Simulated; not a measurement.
# Gallium on a magnesium site in MgO: Fermi level, charge states and free electrons at 600 K

Gallium on a magnesium site in rock-salt MgO can give up an electron or take one up. Anyone who adds a shallow donor to make the oxide conduct needs to know what such a defect does when it is the more abundant of the two: where it holds the Fermi level, how it divides among its charge states, and how many electrons remain free. The first attempt below contains an error in the count of charge states, which is found and corrected further on.

## From energies to populations

Let $E_q$ be the energy of the defect in charge state $q$, with electrons counted from the valence-band edge. In equilibrium with electrons at the Fermi level $E_F$, its population is

$$N_q\propto g_q\exp\left[-\frac{E_q+qE_F}{k_BT}\right].$$

A level is the Fermi energy at which two charge states cost the same, so $\varepsilon(+/0)=E_0-E_+$ and $\varepsilon(0/-)=E_--E_0$. Division by the neutral population gives

$$\frac{N_+}{N_0}=\frac{g_+}{g_0}\exp\left[\frac{\varepsilon(+/0)-E_F}{k_BT}\right],\qquad
\frac{N_-}{N_0}=\frac{g_-}{g_0}\exp\left[\frac{E_F-\varepsilon(0/-)}{k_BT}\right].$$

The ratio of these two expressions no longer contains the neutral state:

$$\frac{N_-}{N_+}=\frac{g_-}{g_+}\exp\left[\frac{2E_F-\varepsilon(+/0)-\varepsilon(0/-)}{k_BT}\right].$$

Two approximations now enter. Free carriers are neglected in the charge balance, so that $N_--N_+=N_d$. The neutral state is taken to be rare, so that $N_++N_-=N$. Together they give $N_-/N_+=(N+N_d)/(N-N_d)$, and the logarithm yields

$$E_F=\varepsilon(+/-)+\frac{k_BT}{2}\ln\left[\frac{g_+}{g_-}\,\frac{N+N_d}{N-N_d}\right],\qquad
\varepsilon(+/-)=\frac{\varepsilon(+/0)+\varepsilon(0/-)}{2}.$$

## The Fermi level

| quantity | symbol | value | unit | origin |
| --- | --- | --- | --- | --- |
| band gap | $E_g$ | 5.678 | eV | computed [1] |
| level (+1/0) above the valence-band edge | $\varepsilon(+/0)$ | 5.114 | eV | computed [1] |
| level (0/−1) | $\varepsilon(0/-)$ | 4.883 | eV | computed [1] |
| spin degeneracy of charge + | $g_+$ | 1 | – | from the total moment |
| spin degeneracy of charge 0 | $g_0$ | 2 | – | from the total moment |
| spin degeneracy of charge − | $g_-$ | 1 | – | from the total moment |
| mass of electrons | $m^*$ | 1 | m₀ | assumed: free-electron mass |
| ionised shallow donors | $N_d$ | 1.00×10¹⁷ | cm⁻³ | chosen condition |
| total concentration of the defect, fixed | $N$ | 5.00×10¹⁷ | cm⁻³ | chosen condition |
| temperature | $T$ | 600 | K | chosen condition |

[1] Computed: unnamed code, plane-wave PAW DFT, r2SCAN; total energies of defect supercells, corrected by the Ewald point-charge term and potential alignment at far atoms.

Constants: $k_B$ = 8.6173×10⁻⁵ eV/K; $h$ = 6.6261×10⁻³⁴ J s; $k_B$ = 1.3806×10⁻²³ J/K; $m_0$ = 9.1094×10⁻³¹ kg.

The thermal energy is

$$k_BT=8.6173\times10^{-5}\ \text{eV/K}\times600\ \text{K}=0.05170\ \text{eV}.$$

The effective repulsion between the two added electrons is

$$U=\varepsilon(0/-)-\varepsilon(+/0)=4.883-5.114=-0.231\ \text{eV}.$$

It is negative, so the second electron is bound more strongly than the first. The mean level, with the five in the fourth decimal place dropped, is

$$\varepsilon(+/-)=\frac{5.114+4.883}{2}=4.998\ \text{eV},$$

and the Fermi level follows:

$$E_F=4.998+\frac{0.05170}{2}\ln\frac{6.000\times10^{17}}{4.000\times10^{17}}=5.008\ \text{eV}.$$

## A count that balances the charge

Each shallow donor releases one electron, and one gallium defect can take it up. The number of negative defects then seems to be

$$N_-=N_d=1.00\times10^{17}\ \text{cm}^{-3},$$

with the other $4.00\times10^{17}\ \text{cm}^{-3}$ left neutral. The charges balance.

The populations must also agree with the Fermi level just found. It lies $5.008-4.883=0.125$ eV above $\varepsilon(0/-)$, more than twice $k_BT$. This favours the negative state over the neutral one by a Boltzmann factor of about ten, of which the spin degeneracy takes back a factor of two. Negative defects should therefore be several times as common as neutral ones, whereas the count has four neutral defects for each negative one.

## Where the count went wrong

Charge balance fixes only the difference $N_--N_+$. The count made $N_+$ zero without a reason. If one neutral defect passes its electron to another, the net charge is unchanged and the energy changes by

$$E_++E_--2E_0=U=-0.231\ \text{eV}.$$

The neutral state thus lies above the mean of the charged ones, and the supposedly neutral remainder splits into positive and negative pairs. Adding and subtracting $N_++N_-=N$ and $N_--N_+=N_d$ gives the correct values:

$$N_-=\frac{5.000\times10^{17}+1.000\times10^{17}}{2}=3.00\times10^{17}\ \text{cm}^{-3},$$

$$N_+=\frac{5.000\times10^{17}-1.000\times10^{17}}{2}=2.00\times10^{17}\ \text{cm}^{-3}.$$

The Fermi level stands, since its formula already used both conditions.

## The neutral remainder

Multiplying the two population ratios removes $E_F$:

$$N_0^2=N_+N_-\,\frac{g_0^2}{g_+g_-}\exp\left(\frac{U}{k_BT}\right).$$

With $U/k_BT=-4.468$ the exponential is $0.01147$, and

$$\frac{N_0}{N}=\frac{\sqrt{2.400\times10^{35}\times0.01147}}{5.000\times10^{17}}=0.105.$$

A negative $U$ alone does not make the neutral state negligible. Its share falls as $\exp(U/2k_BT)$, and at 600 K about a tenth remains.

## The free electrons

For a parabolic conduction band with Boltzmann occupation,

$$n=\int_{E_g}^{\infty}\frac{4\pi(2m^*)^{3/2}}{h^3}\sqrt{E-E_g}\;e^{-(E-E_F)/k_BT}\,dE.$$

Setting $x=(E-E_g)/k_BT$ and using $\int_0^\infty\sqrt{x}\,e^{-x}dx=\sqrt{\pi}/2$ gives

$$n=N_b\,e^{-(E_g-E_F)/k_BT},\qquad N_b=2\left(\frac{2\pi m^*k_BT}{h^2}\right)^{3/2}.$$

With the free-electron mass, and $10^{-6}$ to convert from m⁻³ to cm⁻³,

$$N_b=2\left[\frac{4.741\times10^{-50}}{(6.6261\times10^{-34})^2}\right]^{3/2}\times10^{-6}=7.10\times10^{19}\ \text{cm}^{-3},$$

$$n=7.10\times10^{19}\exp\left(-\frac{5.678-5.008}{0.05170}\right)=1.67\times10^{14}\ \text{cm}^{-3}.$$

Only about one donor electron in six hundred stays free, so leaving the carriers out of the charge balance was justified.

## Against the full charge balance

The reference keeps all three charge states and the free carriers, and finds by bisection the Fermi level at which the total charge vanishes. It uses the same computed levels, so it tests the statistics and not the levels.

| quantity | by hand | reference | unit | hand value less reference |
| --- | --- | --- | --- | --- |
| Fermi level | 5.008 | 5.010 (a) | eV | −0.0020 |
| negative defects | 3.00×10¹⁷ | 2.76×10¹⁷ (a) | cm⁻³ | +2.4×10¹⁶ (+8.7 %) |
| neutral share | 0.105 | 0.0946 (a) | – | +0.0104 (+11.0 %) |

(a) Root of the neutrality condition with all three charge states and the free carriers named above, by bisection.

The Fermi levels agree. The negative defects are overestimated by 8.7 %, and the neutral state accounts for this. If it is kept, $N_-=(N+N_d-N_0)/2$, so the estimate should be too high by half the neutral population. The reference share of 0.0946 makes that about $2.4\times10^{16}\ \text{cm}^{-3}$, which is the whole miss. The positive defects are too many by the same amount. Both excesses enter the product $N_+N_-$, which is why the neutral share also comes out too high, by 11.0 %.

## What this says about gallium in MgO

The charge states (cell of 54 atoms), each on the structure used for its energy: total moment, finite-size correction, largest shift of an atom from the unrelaxed defect cell, the five atoms nearest to the defect's centre, number of atoms over which the highest filled and the lowest empty level spread (computed: unnamed code, plane-wave PAW DFT, r2SCAN; total energies of defect supercells, corrected by the Ewald point-charge term and potential alignment at far atoms):

| charge | moment (μB) | correction (eV) | largest shift (Å) | nearest atoms (Å) | highest filled (atoms) | lowest empty (atoms) |
| --- | --- | --- | --- | --- | --- | --- |
| +1 | 0 | 0.365 | 0.0732 | Ga 0.00, O 2.03, O 2.03, O 2.03, O 2.03 | 27.7 | 25.7 |
| 0 | 1.00 | 0 | 0.0577 | Ga 0.00, O 2.16, O 2.16, O 2.16, O 2.16 | 7.15 | 10.5 |
| −1 | 0 | 0.113 | 0.178 | Ga 0.00, O 2.28, O 2.28, O 2.28, O 2.28 | 6.06 | 49.1 |

The neutral state is the rarest of the three because gallium prefers a valence of three or one to a valence of two. The positive defect is Ga³⁺, with an empty outer s shell, and the negative one is Ga⁺, with a filled one. The nearest oxygen atoms stand at 2.03, 2.16 and 2.28 Å as the shell fills. Each electron pushes them outward and so makes room for the other, which can outweigh the repulsion between the two. The full calculation shows that the added electrons occupy a level centred on gallium and shared with the neighbouring oxygen atoms. That the outward movement causes the attraction is argued from the distances; the spin moments were imposed.

The size of $U$ is less certain than its sign. The finite-size corrections of the two charged cells enter it as a sum, $0.365+0.113\approx0.48$ eV, about twice the magnitude of $U$ itself. Without them $U$ would be about −0.7 eV, so they do not create the attraction, and they would have to be half as large again to cancel it. An error of 0.1 eV, plausible for so small a cell, changes the factor $\exp(U/2k_BT)$ by about two and a half.

The carrier density is the weakest result. The r2SCAN functional understates the gap of such an oxide and spreads defect states too widely. An error of 0.3 eV in the distance from the Fermi level to the conduction band changes $n$ by a factor of about three hundred.

At this level of theory, then, gallium holds the Fermi level near 5.01 eV, about 0.67 eV below the conduction band. Roughly a tenth of the defects are neutral, the rest are divided about three to two in favour of the negative state, and some $10^{14}$ electrons per cm³ remain free. The pinning ends once the donors outnumber the gallium, and pairing between negative gallium and positive donors would alter the shares. In real MgO, magnesium vacancies commonly compensate trivalent impurities. Where they are plentiful they pull the Fermi level down, and gallium remains Ga³⁺.

Measured cost of this study's runs, whether or not they are used above, on shared hosts:

| run | level | formula | atoms | charge | k-mesh | cutoff | hardware | runs | wall time |
| --- | --- | --- | --- | --- | --- | --- | --- | --- | --- |
| relaxation of atoms | r2SCAN | Mg26GaO27 | 54 | -1 to +1 | 1×1×1 | 500 eV | 4 threads of Arm Neoverse N1 | 2 | 100 s to 1.8 min each |
| relaxation of atoms | r2SCAN, spin-polarised | Mg26GaO27 | 54 | 0 | 1×1×1 | 500 eV | 4 threads of Arm Neoverse N1 | 1 | 3.5 min |
| SCF and bands | r2SCAN | MgO | 2 | 0 | 3×3×3 to 6×6×6 | 500 eV | 4 threads of Arm Neoverse N1 | 2 | 1.3 to 1.6 s each |
| SCF, from a saved state | r2SCAN | Mg26GaO27 | 54 | -1 to +1 | 2×2×2 | 500 eV | 4 threads of Arm Neoverse N1 | 2 | 1.8 min each |
| SCF, from a saved state | r2SCAN, spin-polarised | Mg26GaO27 | 54 | 0 | 2×2×2 | 500 eV | 4 threads of Arm Neoverse N1 | 2 | 4.2 to 4.5 min each |
| SCF and fields at the nuclei, from a saved state | r2SCAN, spin-polarised | Mg26GaO27 | 54 | 0 | 2×2×2 | 500 eV | 4 threads of Arm Neoverse N1 | 1 | 4.6 min |
| place-levels (post-processing) | r2SCAN | Mg26GaO27 | 54 | 0 | – | – | 4 threads of Arm Neoverse N1 | 1 | 0.51 s |
| cell relaxation | r2SCAN | MgO | 2 | 0 | 11×11×11 | 500 eV | 4 threads of Arm Neoverse V1 | 1 | 2.7 s |
| SCF | r2SCAN | MgO | 2 | 0 | 11×11×11 | 500 eV | 4 threads of Arm Neoverse V1 | 1 | 1.1 s |
| SCF | r2SCAN | MgO | 54 | 0 | 1×1×1 | 500 eV | 4 threads of Arm Neoverse V1 | 1 | 7.7 s |
| DFPT phonons | PBEsol | MgO | 2 | 0 | 10×10×10 | 420 eV | 10 threads of AMD EPYC 7R13 (Zen 3) | 1 | 1.7 s |
| cell relaxation | r2SCAN | Ga | 4 | 0 | 10×10×9 | 500 eV | 2 threads of Arm Neoverse V2 | 1 | 2.4 min |
| cell relaxation | r2SCAN | Mg | 2 | 0 | 14×14×8 | 500 eV | 2 threads of Arm Neoverse V2 | 1 | 15 s |

Each time is that of one step. Some steps read the files of earlier runs, which need not all be listed here.

[Starting structures of one or more of these runs were taken from the Crystallography Open Database and the Materials Project.]
